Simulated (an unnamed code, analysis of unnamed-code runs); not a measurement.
# Migration in NbPO5 (P4/nmm): H turning about O, charge +1

How high is the barrier when H changes place in NbPO5 (P4/nmm)? The case: H turning about O, charge +1, in a cell of 28 host atoms with 1 H put in.

Program: the unnamed code. Level of theory: plane-wave PAW DFT, PBEsol; nudged elastic band between two relaxed defect structures at fixed charge in a uniform background. Results are calculated unless marked as measured.

This is a report of a sequence of runs, with most program output left out.

### Step 1. The starting structure

The cell holds 29 atoms: 4 Nb, 4 P, 20 O and 1 H. Its edges and angles: a = 7.627 Å, b = 7.627 Å, c = 9.119 Å, α = 53.3°, β = 53.3°, γ = 73.4°. It derives from NbPO5 (space group P4/nmm). Nearest the centre at fractional (0.765, 0.265, 0.735): H29 at 0.69 Å, O14 at 0.75 Å, Nb4 at 1.02 Å, O11 at 2.34 Å, O19 at 2.34 Å, O18 at 2.34 Å, O10 at 2.34 Å, Nb3 at 3.05 Å. The cell carries charge +1.

The cell's shortest repeat is 7.6 Å.

### Step 2. Relaxation of the start point, charge +1

The ends come first: from an unrelaxed start the top is counted from too high an energy, and the barrier comes out too low. Small random displacements break the symmetry of the ideal sites, so that the defect can distort if it gains by it. The charge of +1 is set by the electron count, and a uniform background keeps the cell neutral.

File qp1.start/input.yaml:

```yaml
crystal:
  lattice:
    - [0.0, 6.44834403, 4.0730392]
    - [6.44834403, 0.0, 4.0730392]
    - [6.44834403, 6.44834403, 0.0]
  atoms:
    - { symbol: Nb, position: [0.36070695, 0.86070695, 0.63929305] }
    - { symbol: Nb, position: [0.86070695, 0.36070695, 0.13929305] }
    - { symbol: Nb, position: [0.13929305, 0.63929305, 0.36070695] }
    - { symbol: Nb, position: [0.63929305, 0.13929305, 0.86070695] }
    - { symbol: P, position: [0.25, 0.25, 0.75] }
    - { symbol: P, position: [0.75, 0.75, 0.25] }
    - { symbol: P, position: [0.25, 0.25, 0.25] }
    - { symbol: P, position: [0.75, 0.75, 0.75] }
[... 17 atom lines left out ...]
    - { symbol: O, position: [0.73938952, 0.54430584, 0.95569416] }
    - { symbol: O, position: [0.23938952, 0.04430584, 0.76061048] }
    - { symbol: O, position: [0.73938952, 0.54430584, 0.26061048] }
    - { symbol: H, position: [0.817966, 0.211169, 0.788831] }
total_charge: 1
basis:
  ecutwfc: 420
  xc_grid: 2
hamiltonian:
  xc: pbesol
kpoints:
  mp_grid: { grid: [1, 1, 1] }
scf:
  occupations: { method: fixed }
  max_iter: 100
output:
  forces: true
relax:
  f_tol: 0.015
  max_steps: 70
  random_displacement: { amplitude: 0.03, seed: 167 }
```

Run with:

```bash
> dft run input.yaml --threads 4 --pin off --max-ram 7536MiB --backend cpu --events-out ev --progress --plain --runs-dir out
```

Wall time 40 s (4 threads of AMD EPYC 7R13 (Zen 3), shared host); peak memory 0.57 GiB.

Step by step (22 of 29):

| step | energy less that of the first step (eV) | largest force component (eV/Å) |
| --- | --- | --- |
| 1 | 0.0000 | 20.1114 |
| 2 | -4.3420 | 7.2815 |
| 4 | -6.2989 | 2.2306 |
| 5 | -6.6812 | 1.0180 |
| 6 | -6.8312 | 0.7979 |
| 8 | -6.9045 | 0.9795 |
| 9 | -6.9056 | 0.7723 |
| 10 | -6.9474 | 0.2316 |
| 12 | -6.9493 | 0.0156 |
| 13 | -6.9494 | 0.0150 |
| 14 | -6.9494 | 0.0059 |
| 16 | -6.9494 | 0.0019 |
| 17 | -6.9494 | 0.0024 |
| 18 | -6.9494 | 0.0044 |
| 20 | -6.9495 | 0.0288 |
| 21 | -6.9484 | 0.1977 |
| 22 | -6.9507 | 0.0456 |
| 24 | -6.9519 | 0.0885 |
| 25 | -6.9536 | 0.1149 |
| 26 | -6.9540 | 0.0772 |
| 28 | -6.9552 | 0.0227 |
| 29 | -6.9553 | 0.0103 |

Relaxation step 21 was tried and not accepted.

The atoms that moved most (Å, from the sites as typed, ahead of the random displacement, the mean shift of all atoms taken out):

| atom | dx | dy | dz | length |
| --- | --- | --- | --- | --- |
| H29 | 0.769 | 0.433 | 0.787 | 1.182 |
| O14 | 0.204 | 0.311 | -0.044 | 0.374 |
| O21 | -0.052 | -0.217 | 0.029 | 0.225 |
| Nb4 | -0.046 | -0.041 | -0.167 | 0.179 |
| O9 | -0.144 | -0.032 | 0.053 | 0.157 |
| O10 | -0.119 | -0.022 | -0.095 | 0.154 |
| O17 | 0.004 | -0.107 | -0.085 | 0.137 |
| O23 | -0.125 | -0.037 | -0.039 | 0.136 |

Final coordinates:

```xyz
29
Lattice="0.0000 6.4483 4.0730 6.4483 0.0000 4.0730 6.4483 6.4483 0.0000" Properties=species:S:1:pos:R:3 pbc="T T T"
Nb    9.6387    6.4283    4.9022
Nb    3.2041    6.4272    4.9175
Nb    6.4032    3.1988    3.2270
Nb    6.4008    9.6375    3.0010
P     6.3965    6.3958    2.0487
P     6.4163    6.4536    6.0485
P     3.1953    3.2032    1.9744
P     9.6245    9.6434    6.1038
O     6.3031    5.1649    2.9682
O     6.3279    5.1750    6.8925
O     6.5009    7.7024    2.8776
O     6.4840    7.7269    6.9307
O     6.4471    3.2523    5.0229
O     6.6510    9.9896    4.8933
O     9.6348    6.4432    3.1501
O     3.1299    6.3955    3.1688
O     4.4852    3.1236    2.8296
O    10.9086    9.5605    6.9787
O     1.9326    3.2738    2.8463
O     8.3614    9.7296    6.9826
O     7.6532    6.2373    1.1817
O     7.6754    6.3956    5.1845
O     3.0975    1.9356    1.1141
O     9.5751    8.3900    5.2336
O     3.2659    4.4644    1.1106
O     9.7280   10.9046    5.2418
O     5.1492    6.4932    1.1721
O     5.1557    6.5529    5.1787
H     7.2161   10.8005    4.9757
```

Neighbours of H29 at the end:

| atom | distance (Å) |
| --- | --- |
| O14 | 0.992 |
| O21 | 1.955 |
| O9 | 2.400 |
| Nb4 | 2.432 |
| O10 | 2.473 |
| P5 | 2.482 |
| O26 | 2.528 |
| O20 | 2.547 |

This step gave:

| Property | Result |
| --- | --- |
| free energy | -32201.9788 eV |
| largest move from the ideal geometry of this structure, a common shift of the far atoms taken out | 1.238 Å |

The relaxation gained 6.955 eV and ended with a largest force component of 0.010 eV/Å.

### Step 3. Relaxation of the end point, charge +1

The end point is relaxed in the same cell and settings, so that the two energies compare.

File qp1.end/input.yaml:

```yaml
crystal:
  lattice:
    - [0.0, 6.44834403, 4.0730392]
    - [6.44834403, 0.0, 4.0730392]
    - [6.44834403, 6.44834403, 0.0]
  atoms:
    - { symbol: Nb, position: [0.36070695, 0.86070695, 0.63929305] }
    - { symbol: Nb, position: [0.86070695, 0.36070695, 0.13929305] }
    - { symbol: Nb, position: [0.13929305, 0.63929305, 0.36070695] }
    - { symbol: Nb, position: [0.63929305, 0.13929305, 0.86070695] }
[... 5 atom lines left out ...]
    - { symbol: O, position: [0.76061048, 0.95569416, 0.04430584] }
    - { symbol: O, position: [0.45569416, 0.26061048, 0.73938952] }
    - { symbol: O, position: [0.95569416, 0.76061048, 0.23938952] }
    - { symbol: O, position: [0.35644939, 0.85644939, 0.14355061] }
    - { symbol: O, position: [0.85644939, 0.35644939, 0.64355061] }
[... 2 atom lines left out ...]
    - { symbol: O, position: [0.26061048, 0.45569416, 0.23938952] }
    - { symbol: O, position: [0.76061048, 0.95569416, 0.73938952] }
    - { symbol: O, position: [0.45569416, 0.26061048, 0.04430584] }
    - { symbol: O, position: [0.95569416, 0.76061048, 0.54430584] }
[... 8 atom lines left out ...]
    - { symbol: H, position: [0.711169, 0.317966, 0.682034] }
total_charge: 1
basis:
  ecutwfc: 420
  xc_grid: 2
hamiltonian:
  xc: pbesol
kpoints:
  mp_grid: { grid: [1, 1, 1] }
scf:
  occupations: { method: fixed }
  max_iter: 100
output:
  forces: true
relax:
  f_tol: 0.015
  max_steps: 70
  random_displacement: { amplitude: 0.03, seed: 167 }
```

It took 30 s on 4 threads; peak memory 0.56 GiB; 1.7 min of CPU time.

The steps of the relaxation:

| step | energy less that of the first step (eV) | largest force component (eV/Å) |
| --- | --- | --- |
| 1 | 0.0000 | 22.0390 |
| 2 | -4.7496 | 7.5504 |
| 3 | -6.4286 | 3.3941 |
| 4 | -7.0357 | 1.6952 |
| 5 | -7.2602 | 2.2651 |
| 6 | -7.3946 | 0.3124 |
| 7 | -7.3528 | 0.8648 |
| 8 | -7.4172 | 0.2184 |
| 9 | -7.4337 | 0.1756 |
| 10 | -7.4521 | 0.3352 |
| 11 | -7.4766 | 0.8624 |
| 12 | -7.5215 | 0.2973 |
| 13 | -7.5188 | 0.6772 |
| 14 | -7.5359 | 0.1402 |
| 15 | -7.5445 | 0.0863 |
| 16 | -7.5446 | 0.0869 |
| 17 | -7.5462 | 0.0423 |
| 18 | -7.5466 | 0.0219 |
| 19 | -7.5467 | 0.0185 |
| 20 | -7.5468 | 0.0112 |

Relaxation steps 7, 13 were tried and not accepted.

The atoms that moved most (Å, from the sites as typed, ahead of the random displacement, the mean shift of all atoms taken out):

| atom | dx | dy | dz | length |
| --- | --- | --- | --- | --- |
| H29 | -0.770 | -0.432 | 0.786 | 1.182 |
| O14 | -0.203 | -0.311 | -0.044 | 0.374 |
| O28 | 0.051 | 0.217 | 0.028 | 0.225 |
| Nb4 | 0.047 | 0.041 | -0.168 | 0.180 |
| O11 | 0.123 | 0.022 | -0.095 | 0.157 |
| O12 | 0.144 | 0.032 | 0.052 | 0.156 |
| O26 | 0.126 | 0.037 | -0.037 | 0.137 |
| O20 | -0.004 | 0.107 | -0.084 | 0.136 |

Neighbours of H29 at the end:

| atom | distance (Å) |
| --- | --- |
| O14 | 0.992 |
| O28 | 1.956 |
| O12 | 2.400 |
| Nb4 | 2.432 |
| O11 | 2.473 |
| P6 | 2.483 |
| O23 | 2.528 |
| O17 | 2.548 |

Read from the output:

- free energy: -32201.9788 eV
- largest move from the ideal geometry of this structure, a common shift of the far atoms taken out: 1.237 Å

The relaxation gained 7.547 eV and ended with a largest force component of 0.011 eV/Å. The end lies within 1 meV of the start.

### Step 4. Nudged elastic band, charge +1

3 movable images are laid between the ends on a pair-potential path, which keeps atoms from colliding in the first guess. Each image feels the true force across the path and a spring force along it. The highest image is set to climb to the top of the path.

This step: plane-wave PAW DFT, PBEsol; nudged elastic band between two relaxed defect structures at fixed charge in a uniform background.

File qp1.neb/input.yaml:

```yaml
crystal:
  lattice:
    - [0.0, 6.44834403, 4.0730392]
    - [6.44834403, 0.0, 4.0730392]
    - [6.44834403, 6.44834403, 0.0]
  atoms:
    - { symbol: Nb, position: [0.35285087, 0.85071756, 0.64404217] }
    - { symbol: Nb, position: [0.85357838, 0.353755, 0.14313565] }
    - { symbol: Nb, position: [0.14766813, 0.64460334, 0.34839947] }
    - { symbol: Nb, position: [0.61937259, 0.11742245, 0.87519911] }
    - { symbol: P, position: [0.25144174, 0.25154654, 0.74041727] }
    - { symbol: P, position: [0.74540379, 0.73961329, 0.2554175] }
    - { symbol: P, position: [0.2429948, 0.24175866, 0.25375705] }
    - { symbol: P, position: [0.75076506, 0.74783108, 0.74471633] }
    - { symbol: O, position: [0.27612076, 0.45262014, 0.5248501] }
    - { symbol: O, position: [0.75672043, 0.93550513, 0.04581193] }
    - { symbol: O, position: [0.44641939, 0.26008691, 0.74805598] }
    - { symbol: O, position: [0.94717395, 0.75443068, 0.25109811] }
    - { symbol: O, position: [0.36888188, 0.86432336, 0.13548417] }
    - { symbol: O, position: [0.85956487, 0.34182197, 0.68960441] }
    - { symbol: O, position: [0.13922594, 0.63418113, 0.85997418] }
    - { symbol: O, position: [0.64221009, 0.13577731, 0.34959704] }
    - { symbol: O, position: [0.24178743, 0.45293685, 0.24261697] }
    - { symbol: O, position: [0.75216052, 0.96122232, 0.73047101] }
    - { symbol: O, position: [0.453398, 0.24541474, 0.0542924] }
    - { symbol: O, position: [0.96325502, 0.75108753, 0.54559197] }
    - { symbol: O, position: [0.03526629, 0.25484886, 0.93200317] }
    - { symbol: O, position: [0.5372017, 0.73568282, 0.45461496] }
    - { symbol: O, position: [0.04667196, 0.22686834, 0.25349133] }
    - { symbol: O, position: [0.55057336, 0.73435906, 0.75053725] }
    - { symbol: O, position: [0.2292637, 0.04340486, 0.46306611] }
    - { symbol: O, position: [0.73470962, 0.55224339, 0.95636078] }
    - { symbol: O, position: [0.24809676, 0.03966684, 0.75885887] }
    - { symbol: O, position: [0.74406957, 0.52738098, 0.27215138] }
    - { symbol: H, position: [0.88874577, 0.3328702, 0.78618812] }
total_charge: 1
basis:
  ecutwfc: 420
  xc_grid: 2
hamiltonian:
  xc: pbesol
kpoints:
  mp_grid: { grid: [1, 1, 1] }
scf:
  occupations: { method: fixed }
  max_iter: 100
output:
  forces: true
neb:
  images: 3
  f_tol: 0.03
  climbing: true
  initial_path: idpp
  max_iterations: 45
  order_check: true
  final_atoms:
    - { symbol: Nb, position: [0.35349579, 0.85021419, 0.64289725] }
    - { symbol: Nb, position: [0.85644897, 0.3509007, 0.14010232] }
    - { symbol: Nb, position: [0.14708221, 0.64488733, 0.35021819] }
    - { symbol: Nb, position: [0.61987191, 0.11661865, 0.87885279] }
[... 5 atom lines left out ...]
    - { symbol: O, position: [0.76306037, 0.94347879, 0.03579415] }
    - { symbol: O, position: [0.43796999, 0.25433327, 0.75288089] }
    - { symbol: O, position: [0.95512631, 0.7731859, 0.23726209] }
    - { symbol: O, position: [0.36685373, 0.86602255, 0.12215962] }
    - { symbol: O, position: [0.84430712, 0.3569222, 0.59979695] }
[... 2 atom lines left out ...]
    - { symbol: O, position: [0.25381931, 0.46070503, 0.23057378] }
    - { symbol: O, position: [0.74764105, 0.95096588, 0.737334] }
    - { symbol: O, position: [0.46383861, 0.24906788, 0.04725413] }
    - { symbol: O, position: [0.955709, 0.73920476, 0.55326169] }
[... 8 atom lines left out ...]
    - { symbol: H, position: [0.83550762, 0.3857683, 0.48300635] }
```

Run time: 2.3 min. Hardware: 4 threads; peak memory 1.1 GiB.

Images along the path:

| image | path (Å) | energy (eV) | H29: x, y, z (Å) |
| --- | --- | --- | --- |
| 0 | 0.000 | 0.0000 | 7.216, 10.801, 4.976 |
| 1 | 0.933 | 0.1202 | 6.415, 10.869, 4.998 |
| 2 | 2.123 | 0.0014 | 5.367, 10.476, 4.983 |
| 3 | 3.313 | 0.1065 | 5.185, 9.436, 4.979 |
| 4 | 4.503 | 0.0000 | 5.602, 8.502, 4.974 |

This step gave:

```
free energy      : -32201.8587 eV
barrier forward  : 0.1202 eV
barrier backward : 0.1202 eV
end less start   : 1.46e-5 eV
hop length       : 2.808 Å
```

Track of the atom that was set to move:

| image | x (Å) | y (Å) | z (Å) | nearest neighbour | distance (Å) |
| --- | --- | --- | --- | --- | --- |
| 0 | 7.216 | 10.8 | 4.976 | O | 0.992 |
| 1 | 6.415 | 10.87 | 4.998 | O | 0.98 |
| 2 | 5.367 | 10.48 | 4.983 | O | 0.99 |
| 3 | 5.185 | 9.436 | 4.979 | O | 0.981 |
| 4 | 5.602 | 8.502 | 4.974 | O | 0.992 |

The band met its tolerance of 0.03 eV/Å after 21 iterations, with image 1 on top (the start counts as 0). H29, which moves farthest between the ends, has 1 O at 0.99 Å nearest at the start and 1 O at 0.98 Å at the top. The path has 2 maxima, and only the highest was climbed. In at least one step between neighbouring images a covalent bond changes partner or an atom goes far. The images sample such a step coarsely, so the top may lie higher.

(Part 1 of 2 ends here.)

[Logs are printed without paths, hosts, clocks, repeated set-up lines and the standing remarks that a program may print on its own settings, such as how far it seeks lower states.]

[Hosts, paths, dates, database ids (printed as entryN), source tags and the programs' standing remarks are cut or masked in the printed files.]
